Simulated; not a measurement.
**Bands, cutoff and cost in G0W0 for CsPbBr3 (Pm-3m)**

Wanted: a G0W0 gap for CsPbBr3 (Pm-3m) that is converged in bands and cutoff, or an estimate of the limit.

Method: G0W0 on PBE, plane waves, PAW.

## (1) The starting structure

Symmetry: Pm-3m, No. 221, cubic system. Conventional cell: a = 5.870 Å, b = 5.870 Å, c = 5.870 Å, α = 90.00°, β = 90.00°, γ = 90.00°. Nearest to Cs lie 12 Br at 4.15 Å. Nearest to Pb lie 6 Br at 2.94 Å. Nearest to Br lie 2 Pb at 2.94 Å and 4 Cs at 4.15 Å. Farther neighbours and most contacts between anions are not listed.

The cell and positions come from the Crystallography Open Database and are kept as given unless a step says otherwise. Spin-orbit coupling is left out unless a step names it.

## (2) 459 empty bands, screening to 100 eV

G0W0 replaces the xc potential by the self-energy, built once from these orbitals. Only a window of levels is corrected, while the sums run over the empty bands that the input names. This step takes hard PAW files.

input.yaml

```yaml
crystal:
  lattice:
    - [5.87, 0.0, 0.0]
    - [0.0, 5.87, 0.0]
    - [0.0, 0.0, 5.87]
  atoms:
    - { symbol: Cs, position: [0.0, 0.0, 0.0] }
    - { symbol: Pb, position: [0.5, 0.5, 0.5] }
    - { symbol: Br, position: [0.0, 0.5, 0.5] }
    - { symbol: Br, position: [0.5, 0.0, 0.5] }
    - { symbol: Br, position: [0.5, 0.5, 0.0] }
kpoints:
  mp_grid: { grid: [4, 4, 4] }
hamiltonian:
  xc: pbe
  pseudopotentials: { kind: paw, source: dft }
scf:
  occupations: { method: fixed }
gw:
  n_empty_bands: 459
  ecut_chi: 100.0
  qp_bands: [v2, c2]
  qp_kpoints: band_edges
  screening: { model: contour_deformation }
```

On the command line:

```sh
> dft run input.yaml --threads 4 --pin off --max-ram 138240MiB --backend cuda --events-out ev --progress --plain --runs-dir out --devices 1 --max-vram 26GiB
```

Numbers of over 12 decimals in the logs are rounded to 6 here.

Log:

```text
GPUs: using 1 of 1 available (devices: 1).
Engine: dft, x86_64-unknown-linux-gnu
Pseudopotentials: kind: paw
Pseudopotential: Cs, paw, valence charge 9, recommended cutoff 520 eV (normal), Cs.paw
Pseudopotential: Pb, paw, valence charge 22, recommended cutoff 580 eV (normal), Pb.paw
Pseudopotential: Br, paw, valence charge 17, recommended cutoff 680 eV (normal), Br.paw
Functional definition: PBE
  parameter kappa = 0.804
  parameter beta = 0.066725
  exchange = pbe_x(kappa = kappa, mu = beta*pi^2/3)
  correlation = pbe_c(beta = beta)
device memory: the entry about to start is reckoned to put 5.6 GiB on a device that reports 73.4 GiB free (of which the cap on the GPU budget leaves the run 26.0 GiB)
GPU FFT provider: cuFFT
GPU libraries: cuBLAS 13.8.2, cuFFT 12.4.0, cuSOLVER 12.3.4
Crystal: 5 atoms, lattice volume = 202.262 Å³
Basis set: ecut = 680 eV, 8217 PW (Γ)
Bands: 50, of which v1, the nominal top of the filled ones, is band 41 counted from 1 (40 counted from 0)
Symmetry: 48 space group operations
Space group: Pm-3m (ITA 221), of the structure as read, at distance tolerance 5.9e-5 Å
k-points: 10 of 64
Non-local potential: Cs, projectors of the file, l = 0: 3, l = 1: 2, l = 2: 2, l = 3: 3
Non-local potential: Pb, projectors of the file, l = 0: 3, l = 1: 3, l = 2: 3, l = 3: 2
Non-local potential: Br, projectors of the file, l = 0: 2, l = 1: 2, l = 2: 3, l = 3: 1
PAW form: soft (Blöchl's): semilocal exchange-correlation on the pseudo side does not see the compensation charge
PAW one-centre angular grid: Cs, 194 points (default); XC on 64 Gauss nodes
PAW one-centre angular grid: Pb, 590 points (default); XC on 64 Gauss nodes
PAW one-centre angular grid: Br, 590 points (default); XC on 64 Gauss nodes
Initial density: superposition of atomic densities (chi_scale 0.1, normalization cell, long waves kept (reshape's long-wave potential 0.00 eV rms))
Initial wavefunctions: pseudopotential atomic-orbital guess
GPU buffer pool allocated for 125000 grid points (all kernels)
GPU transforms: local potential and band sums: pruned to the plane-wave sphere, on 50×50×50
Functional: x = pbe(κ = 0.804, μ = 0.219515), c = pbe(β = 0.066725)
SCF iter   1: F=—  HF=-39408.607037 eV  |F-HF|=—  |Δ(HF+E_count)|=         —  Δρ=3.63e-2  dr2=4.71e0  ethr=3.10e-3  ⟨swp⟩=11.3  Hψ=2388  notcnv=0  defer=59
preconditioner: auto → Resta (q_TF=auto, 2.347 Å⁻¹)  ε∞=2.6  [insulator: Δε(μ)=1.073 eV  Ē_g=13.273 eV  n_scr=32 (ndim 8)  ℏωp=16.9 eV  f_vac=0.153  ε∞_Penn≈2.6]
SCF iter   2: F=—  HF=-39406.906614 eV  |F-HF|=—  |Δ(HF+E_count)|=    1.70e0  Δρ=1.24e-2  dr2=8.16e-1  ethr=3.10e-3  ⟨swp⟩=5.7  Hψ=1109  notcnv=0  defer=64
SCF iter   3: F=—  HF=-39406.506141 eV  |F-HF|=—  |Δ(HF+E_count)|=   4.00e-1  Δρ=4.22e-3  dr2=1.10e-1  ethr=9.95e-4  ⟨swp⟩=5.2  Hψ=1082  notcnv=0  defer=66
SCF iter   4: F=—  HF=-39406.471832 eV  |F-HF|=—  |Δ(HF+E_count)|=   3.43e-2  Δρ=1.65e-3  dr2=7.87e-3  ethr=1.34e-4  ⟨swp⟩=5.4  Hψ=1042  notcnv=0  defer=66
SCF iter   5: F=—  HF=-39406.472914 eV  |F-HF|=—  |Δ(HF+E_count)|=   1.08e-3  Δρ=2.29e-4  dr2=1.39e-4  ethr=9.60e-6  ⟨swp⟩=5.2  Hψ=1053  notcnv=0  defer=70
SCF iter   6: F=—  HF=-39406.473106 eV  |F-HF|=—  |Δ(HF+E_count)|=   1.92e-4  Δρ=7.76e-5  dr2=1.51e-5  ethr=1.69e-7  ⟨swp⟩=4.3  Hψ=1071  notcnv=0  defer=68
SCF iter   7: F=—  HF=-39406.473121 eV  |F-HF|=—  |Δ(HF+E_count)|=   1.56e-5  Δρ=3.30e-5  dr2=1.65e-6  ethr=1.84e-8  ⟨swp⟩=3.3  Hψ=995  notcnv=0  defer=69
SCF iter   8: F=-39406.473122 eV  HF=-39406.473122 eV  |F-HF|=1.01e-7  |Δ(HF+E_count)|=   1.56e-7  Δρ=4.42e-6  dr2=5.88e-8  ethr=1.22e-10  ⟨swp⟩=26.6  Hψ=4878  notcnv=0
SCF 1 converged in 8 iterations: F = -39406.473122 eV  dr2 = 5.88e-8
  greatest PAW one-centre occupation: 1.000 electrons in one spin orbital (limit 2), on the Pb atom at site 1 (counted from 0), in its partial waves of l = 0
device memory: the entry about to start is reckoned to put 7.0 GiB (of the 7.1 GiB reckoned in all, the device holds 0.1 GiB already) on a device that reports 73.3 GiB free (of which the cap on the GPU budget leaves the run 25.9 GiB)
NSCF: frozen V_eff on 10 k-points
the band table was solved once the SCF had ended and its energy, with any forces and stress, was formed, with the checks that follow a solve (2362 applications of the Hamiltonian). They found nothing against the state; the energy, forces and stress were not computed again (output.eigenvalues in the input reference)
device memory: the entry about to start is reckoned to put 8.0 GiB on a device that reports 73.4 GiB free (of which the cap on the GPU budget leaves the run 26.0 GiB)
NSCF: frozen V_eff on 10 k-points
G₀W₀ screening: q 1/10
[... further progress lines ...]
SCF converged after 8 iterations
Free energy (F): -39406.473122 eV
Harris-Foulkes:  -39406.473122 eV  (|F-HF|=1.01e-7)
Internal energy: -39406.473122 eV  (E = F + TS)
E sigma→0 (E₀):  -39406.473122 eV
Fermi energy:    5.222741 eV
--- Per-component energies (eV) ---
  E_band       = -2556.780970
  E_kinetic    = 1550.205514
  E_local      = -17885.760906  (includes V_loc(G=0)·N_el)
  E_nonlocal   = -997.625577
  E_hartree    = 6774.285573
  E_xc         = -855.004310
  E_vxc        = -820.056970  (∫ρ·V_xc dr)
  E_paw        = -20460.729464  (= ΣΔE_a)
  E_vpaw       = 2047.906998  (= ΣTr[D̂ρ^β])
  E_aug_tail   = -0.000433  (compensation charges beyond the density's cutoff)
  E_ewald      = -7531.843520
  E_smearing   = -0.000000  (= −TS)
  E_closure    = -0.000000  (closes the sum)
  Σ components = -39406.473122   (vs F -39406.473122, Δ=0.00e0)
--- Band table (eV; the first three rows and the last of 10) ---
  k-point 0: bands = [... 37 lower, 3.0382, 3.1572, 3.1572, 3.1572, 8.2130, 9.2999, 9.2999, 10.0551, ... 5 higher]
  k-point 1: bands = [... 37 lower, 2.9719, 3.0975, 3.0975, 3.1858, 8.7817, 9.5189, 9.6986, 9.7440, ... 5 higher]
  k-point 2: bands = [... 37 lower, 2.9088, 3.0488, 3.0488, 3.7761, 7.7957, 9.6560, 10.2717, 10.3207, ... 5 higher]
  k-point 9: bands = [... 37 lower, 3.5269, 3.5269, 3.5269, 5.2227, 6.7536, 6.7536, 6.7536, 9.7067, ... 5 higher]
--- G₀W₀: contour deformation, 7 samples at zero and on the imaginary axis and 2 off it, 64 q-points, 459 empty bands' worth ---
  eigenvalues of the whole cell's RPA ε∞ on this k-mesh (on a slab, of 1 + 4πα/V) = 5.7008, 5.7008, 5.7008; static W/v taken at q = 0 is 0.175415
  bands read: the sum over 500 bands ends inside a degenerate multiplet in 2 slots, whose members it reads at an even weight; the widest, k=0: bands 500 to 502 (counted from 1) at 1/3 each
  gw.qp_kpoints: band_edges: 3 of 10 stored k-points solved, in 1 pass; an edge of the gap read off the rows below is read off those points alone
    valence top: of the k-points left out ik 5 came nearest to being solved in a further pass, in band 41 (counted from 1, as in the quasiparticle table): it holds the edge there only if its correction is more favourable than any solved in that band by at least 0.710 eV; those differ by 0.529 eV
    conduction bottom: of the k-points left out ik 7 came nearest to being solved in a further pass, in band 42 (counted from 1, as in the quasiparticle table): it holds the edge there only if its correction is more favourable than any solved in that band by at least 0.428 eV; those differ by 0.135 eV
    ik  band        ε_KS         Σx   Σc(E_QP)       V_xc       Z   E_QP_lin       E_QP  E_QP is
     0    40      3.1572   -19.2679     2.7478   -15.4355  0.7392     2.0296     2.0727  root
     0    41      3.1572   -19.2679     2.7478   -15.4355  0.7392     2.0296     2.0727  root
     0    42      8.2130    -3.7262    -3.2655    -7.2236  0.8200     8.4460     8.4450  root
     0    43      9.2999    -3.3938    -3.2709    -7.0332  0.8184     9.6712     9.6683  root
     8    40      3.5209   -19.5554     2.7042   -15.7546  0.7436     2.3818     2.4245  root
     8    41      4.6557   -18.9586     1.1303   -17.2007  0.7692     4.0192     4.0281  root
     8    42      7.0360    -8.6178    -3.2505   -12.2355  0.7879     7.4061     7.4033  root
     8    43      7.0360    -8.6178    -3.2505   -12.2355  0.7879     7.4061     7.4033  root
     9    40      3.5269   -19.5745     2.7029   -15.7757  0.7437     2.3885     2.4311  root
     9    41      5.2227   -19.1689     0.8709   -17.7422  0.7744     4.6606     4.6669  root
     9    42      6.7536    -8.1298    -3.2259   -11.7004  0.7917     7.1006     7.0983  root
     9    43      6.7536    -8.1298    -3.2259   -11.7004  0.7917     7.1006     7.0983  root
```

Wall time 19 s (1 × NVIDIA H100 80GB HBM3 (shared by 3 runs) with 4 threads of AMD EPYC 7R13 (Zen 3), shared host); peak memory 2.4 GiB; 33 s of CPU time.

Numbers from this step:

* bands summed: 500
* RPA ε∞ on this mesh (eigenvalues): 5.701, 5.701, 5.701
* plane waves in the screening matrix: 461
* q-points in the mesh: 64
* G0W0 gap on the mesh: 2.431 eV
* k of the valence top: -0.5, -0.5, -0.5
* k of the conduction bottom: -0.5, -0.5, -0.5
* starting gap on the mesh: 1.531 eV
* Z at the valence top: 0.7744
* Z at the conduction bottom: 0.7917
* least direct G0W0 gap on the computed points: 2.431 eV

The gap on the mesh goes from 1.53 eV to 2.43 eV, a correction of +0.90 eV. Between the two edge states, bare exchange in place of the xc potential would open the gap by 5.00 eV, and correlation takes back 4.10 eV.

## (3) 929 empty bands, screening to 160 eV

Bands and screening cutoff are moved together, since each hides the error of the other.

Edit input.yaml of step 2 so:

```diff
@@ -19,4 +19,4 @@
 gw:
-  n_empty_bands: 459
-  ecut_chi: 100.0
+  n_empty_bands: 929
+  ecut_chi: 160.0
   qp_bands: [v2, c2]
```

Log:

```text
GPUs: using 1 of 1 available (devices: 1).
[...]
GPU FFT provider: cuFFT
GPU libraries: cuBLAS 13.8.2, cuFFT 12.4.0, cuSOLVER 12.3.4
Crystal: 5 atoms, lattice volume = 202.262 Å³
Basis set: ecut = 680 eV, 8217 PW (Γ)
Bands: 50, of which v1, the nominal top of the filled ones, is band 41 counted from 1 (40 counted from 0)
Symmetry: 48 space group operations
[...]
k-points: 10 of 64
[...]
GPU buffer pool allocated for 125000 grid points (all kernels)
[...]
SCF iter   1: F=—  HF=-39408.607037 eV  |F-HF|=—  |Δ(HF+E_count)|=         —  Δρ=3.63e-2  dr2=4.71e0  ethr=3.10e-3  ⟨swp⟩=11.3  Hψ=2388  notcnv=0  defer=59
[...]
SCF iter   8: F=-39406.473122 eV  HF=-39406.473122 eV  |F-HF|=1.01e-7  |Δ(HF+E_count)|=   1.56e-7  Δρ=4.42e-6  dr2=5.88e-8  ethr=1.22e-10  ⟨swp⟩=26.6  Hψ=4878  notcnv=0
SCF 1 converged in 8 iterations: F = -39406.473122 eV  dr2 = 5.88e-8
[...]
NSCF: frozen V_eff on 10 k-points
[...]
G₀W₀ screening: q 1/10
[... further progress lines ...]
SCF converged after 8 iterations
Free energy (F): -39406.473122 eV
[...]
Internal energy: -39406.473122 eV  (E = F + TS)
E sigma→0 (E₀):  -39406.473122 eV
Fermi energy:    5.222741 eV
[...]
--- Band table (eV; the first three rows and the last of 10) ---
  k-point 0: bands = [... 37 lower, 3.0382, 3.1572, 3.1572, 3.1572, 8.2130, 9.2999, 9.2999, 10.0551, ... 5 higher]
  k-point 1: bands = [... 37 lower, 2.9719, 3.0975, 3.0975, 3.1858, 8.7817, 9.5189, 9.6986, 9.7440, ... 5 higher]
  k-point 2: bands = [... 37 lower, 2.9088, 3.0488, 3.0488, 3.7761, 7.7957, 9.6560, 10.2717, 10.3207, ... 5 higher]
  k-point 9: bands = [... 37 lower, 3.5269, 3.5269, 3.5269, 5.2227, 6.7536, 6.7536, 6.7536, 9.7067, ... 5 higher]
[...]
0    40      3.1572   -19.2679     2.5722   -15.4355  0.7383     1.8323     1.8970  root
     0    41      3.1572   -19.2679     2.5722   -15.4355  0.7383     1.8323     1.8970  root
     0    42      8.2130    -3.7262    -3.3186    -7.2236  0.8200     8.3925     8.3919  root
     0    43      9.2999    -3.3938    -3.3182    -7.0332  0.8183     9.6232     9.6210  root
     8    40      3.5209   -19.5554     2.5205   -15.7546  0.7425     2.1754     2.2407  root
     8    41      4.6557   -18.9586     0.9046   -17.2007  0.7678     3.7843     3.8024  root
     8    42      7.0360    -8.6178    -3.3728   -12.2355  0.7874     7.2822     7.2810  root
     8    43      7.0360    -8.6178    -3.3728   -12.2355  0.7874     7.2822     7.2810  root
     9    40      3.5269   -19.5745     2.5187   -15.7757  0.7426     2.1816     2.2469  root
     9    41      5.2227   -19.1689     0.6274   -17.7422  0.7728     4.4090     4.4234  root
     9    42      6.7536    -8.1298    -3.3378   -11.7004  0.7913     6.9874     6.9863  root
     9    43      6.7536    -8.1298    -3.3378   -11.7004  0.7913     6.9874     6.9863  root
```

Wall time 34 s (1 × NVIDIA H100 80GB HBM3 (shared by 3 runs) with 4 threads); peak memory 4.2 GiB.

This step gave:

```
bands summed                                 : 970
RPA ε∞ on this mesh (eigenvalues)            : 5.697, 5.697, 5.697
plane waves in the screening matrix          : 925
q-points in the mesh                         : 64
G0W0 gap on the mesh                         : 2.563 eV
k of the valence top                         : -0.5, -0.5, -0.5
k of the conduction bottom                   : -0.5, -0.5, -0.5
starting gap on the mesh                     : 1.531 eV
Z at the valence top                         : 0.7728
Z at the conduction bottom                   : 0.7913
least direct G0W0 gap on the computed points : 2.563 eV
```

Against the run with 4×4×4 mesh, 459 empty bands, screening to 100 eV, hard PAW files, the gap moves by +0.13 eV.

## (4) 1602 empty bands, screening to 230 eV

Edit input.yaml of step 3 so:

```diff
@@ -19,4 +19,4 @@
 gw:
-  n_empty_bands: 929
-  ecut_chi: 160.0
+  n_empty_bands: 1602
+  ecut_chi: 230.0
   qp_bands: [v2, c2]
```

Log:

```text
GPUs: using 1 of 1 available (devices: 1).
[...]
GPU FFT provider: cuFFT
GPU libraries: cuBLAS 13.8.2, cuFFT 12.4.0, cuSOLVER 12.3.4
Crystal: 5 atoms, lattice volume = 202.262 Å³
Basis set: ecut = 680 eV, 8217 PW (Γ)
Bands: 50, of which v1, the nominal top of the filled ones, is band 41 counted from 1 (40 counted from 0)
Symmetry: 48 space group operations
[...]
k-points: 10 of 64
[...]
8    42      7.0360    -8.6178    -3.4301   -12.2355  0.7872     7.2243     7.2236  root
     8    43      7.0360    -8.6178    -3.4301   -12.2355  0.7872     7.2243     7.2236  root
     9    40      3.5269   -19.5745     2.4254   -15.7757  0.7424     2.0715     2.1536  root
     9    41      5.2227   -19.1689     0.4941   -17.7422  0.7725     4.2693     4.2901  root
     9    42      6.7536    -8.1298    -3.3901   -11.7004  0.7911     6.9347     6.9341  root
     9    43      6.7536    -8.1298    -3.3901   -11.7004  0.7911     6.9347     6.9341  root
[key lines of the parts left out:]
SCF converged after 8 iterations
Free energy (F): -39406.473122 eV
Fermi energy:    5.222741 eV
```

The job ended after 74 s (1 × NVIDIA H100 80GB HBM3 (shared by 3 runs) with 4 threads; peak memory 8.2 GiB).

This step gave:

```yaml
bands_summed: 1643
rpa_eps_infinity_on_this_mesh_eigenvalues: 5.697, 5.697, 5.697
plane_waves_in_the_screening_matrix: 1575
g0w0_gap_on_the_mesh: 2.644 eV
k_of_the_valence_top: -0.5, -0.5, -0.5
k_of_the_conduction_bottom: -0.5, -0.5, -0.5
starting_gap_on_the_mesh: 1.531 eV
least_direct_g0w0_gap_on_the_computed_points: 2.644 eV
```

Against the run with 4×4×4 mesh, 929 empty bands, screening to 160 eV, hard PAW files, the gap moves by +0.08 eV.

## (5) 2629 empty bands, screening to 320 eV

Edit input.yaml of step 4 so:

```diff
@@ -19,4 +19,4 @@
 gw:
-  n_empty_bands: 1602
-  ecut_chi: 230.0
+  n_empty_bands: 2629
+  ecut_chi: 320.0
   qp_bands: [v2, c2]
```

Log:

```text
GPUs: using 1 of 1 available (devices: 1).
[...]
GPU FFT provider: cuFFT
GPU libraries: cuBLAS 13.8.2, cuFFT 12.4.0, cuSOLVER 12.3.4
Crystal: 5 atoms, lattice volume = 202.262 Å³
Basis set: ecut = 680 eV, 8217 PW (Γ)
Bands: 50, of which v1, the nominal top of the filled ones, is band 41 counted from 1 (40 counted from 0)
Symmetry: 48 space group operations
[...]
k-points: 10 of 64
[...]
8    42      7.0360    -8.6178    -3.4715   -12.2355  0.7871     7.1827     7.1823  root
     8    43      7.0360    -8.6178    -3.4715   -12.2355  0.7871     7.1827     7.1823  root
     9    40      3.5269   -19.5745     2.3735   -15.7757  0.7424     1.9951     2.1017  root ?
     9    41      5.2227   -19.1689     0.4126   -17.7422  0.7724     4.1821     4.2087  root
     9    42      6.7536    -8.1298    -3.4288   -11.7004  0.7911     6.8958     6.8954  root
     9    43      6.7536    -8.1298    -3.4288   -11.7004  0.7911     6.8958     6.8954  root
[key lines of the parts left out:]
SCF converged after 8 iterations
Free energy (F): -39406.473122 eV
Fermi energy:    5.222741 eV
```

It took 19 min on 1 × NVIDIA H100 80GB HBM3 (shared by 3 runs) with 4 threads; peak memory 18 GiB.

Numbers from this step:

```yaml
bands_summed: 2670
rpa_eps_infinity_on_this_mesh_eigenvalues: 5.696, 5.696, 5.696
plane_waves_in_the_screening_matrix: 2601
g0w0_gap_on_the_mesh: 2.687 eV
k_of_the_valence_top: -0.5, -0.5, -0.5
k_of_the_conduction_bottom: -0.5, -0.5, -0.5
starting_gap_on_the_mesh: 1.531 eV
least_direct_g0w0_gap_on_the_computed_points: 2.687 eV
```

Against the run with 4×4×4 mesh, 1602 empty bands, screening to 230 eV, hard PAW files, the gap moves by +0.04 eV.

## (6) Side by side

Times are wall times on 1 × NVIDIA H100 80GB HBM3 (shared by 3 runs) with 4 threads of AMD EPYC 7R13 (Zen 3), shared host, good to a factor of about two.

| mesh | files | frequency | bands summed | cutoff (eV) | start (eV) | G0W0 (eV) | time | host memory (GiB) |
| --- | --- | --- | --- | --- | --- | --- | --- | --- |
| 4×4×4 | hard PAW | contour deformation | 500 | 100 | 1.531 | 2.431 | 19 s | 2.4 |
| 4×4×4 | hard PAW | contour deformation | 970 | 160 | 1.531 | 2.563 | 34 s | 4.2 |
| 4×4×4 | hard PAW | contour deformation | 1643 | 230 | 1.531 | 2.644 | 74 s | 8.2 |
| 4×4×4 | hard PAW | contour deformation | 2670 | 320 | 1.531 | 2.687 | 19 min | 18 |

How the two edges are built up, in eV (the quasiparticle level is the starting level plus Σx plus Σc less Vxc):

| run | edge | start | Σx | Σc | Vxc | Z | QP |
| --- | --- | --- | --- | --- | --- | --- | --- |
| 500 bands | valence top | 5.22 | -19.17 | 0.87 | -17.74 | 0.77 | 4.67 |
| 500 bands | conduction bottom | 6.75 | -8.13 | -3.23 | -11.70 | 0.79 | 7.10 |
| 970 bands | valence top | 5.22 | -19.17 | 0.63 | -17.74 | 0.77 | 4.42 |
| 970 bands | conduction bottom | 6.75 | -8.13 | -3.34 | -11.70 | 0.79 | 6.99 |
| 1643 bands | valence top | 5.22 | -19.17 | 0.49 | -17.74 | 0.77 | 4.29 |
| 1643 bands | conduction bottom | 6.75 | -8.13 | -3.39 | -11.70 | 0.79 | 6.93 |
| 2670 bands | valence top | 5.22 | -19.17 | 0.41 | -17.74 | 0.77 | 4.21 |
| 2670 bands | conduction bottom | 6.75 | -8.13 | -3.43 | -11.70 | 0.79 | 6.90 |

## (7) Results

```
500 bands, 100 eV                   : 2.431 eV
970 bands, 160 eV                   : 2.563 eV
1643 bands, 230 eV                  : 2.644 eV
2670 bands, 320 eV                  : 2.687 eV
estimated limit in bands and cutoff : 2.76 eV
mesh and start                      : 4×4×4, PBE
```

What this shows: A line in one over the bands through the two highest rungs gives 2.76 eV, +0.07 eV from the top rung; the pair below gives 2.76 eV, in fair agreement. The rungs stand 0.32 eV (500 bands), 0.19 eV (970 bands), 0.11 eV (1643 bands) and 0.07 eV (2670 bands) from it. From 500 to 2670 bands the gap moves by +0.26 eV while the time grows 60-fold. Σc changes by −0.46 eV at the valence top and −0.20 eV at the conduction bottom, so the valence edge carries most of the change. The cheapest rung within 0.1 eV of this estimate is that with 2670 bands (19 min). Gaps are over the mesh's points; an edge off the mesh would be missed. Where an edge is built on 6p states of lead, bismuth or thallium, scalar-relativistic gaps usually stand too wide, by a few tenths to over one eV. This is the ideal cubic cell; many perovskites, halides above all, are cubic only on average, and local tilts or off-centring can widen the gap. The many-body steps are scalar-relativistic: spin-orbit coupling is not in them.

[Paths, hosts, dates, memory and timing lines, banners, echoed tables and standing remarks are left out of the program output.]

[Logs are printed without paths, hosts, clocks, repeated set-up lines and the standing remarks that a program may print on its own settings, such as how far it seeks lower states.]

[Runs of the session that timed out or met a known fault of the program may be left out.]

[Cells called generated may have been cut or substituted from an entry of the Crystallography Open Database or the Materials Project.]

[Hosts, paths, dates, database ids (printed as entryN), source tags and the programs' standing remarks are cut or masked in the printed files.]
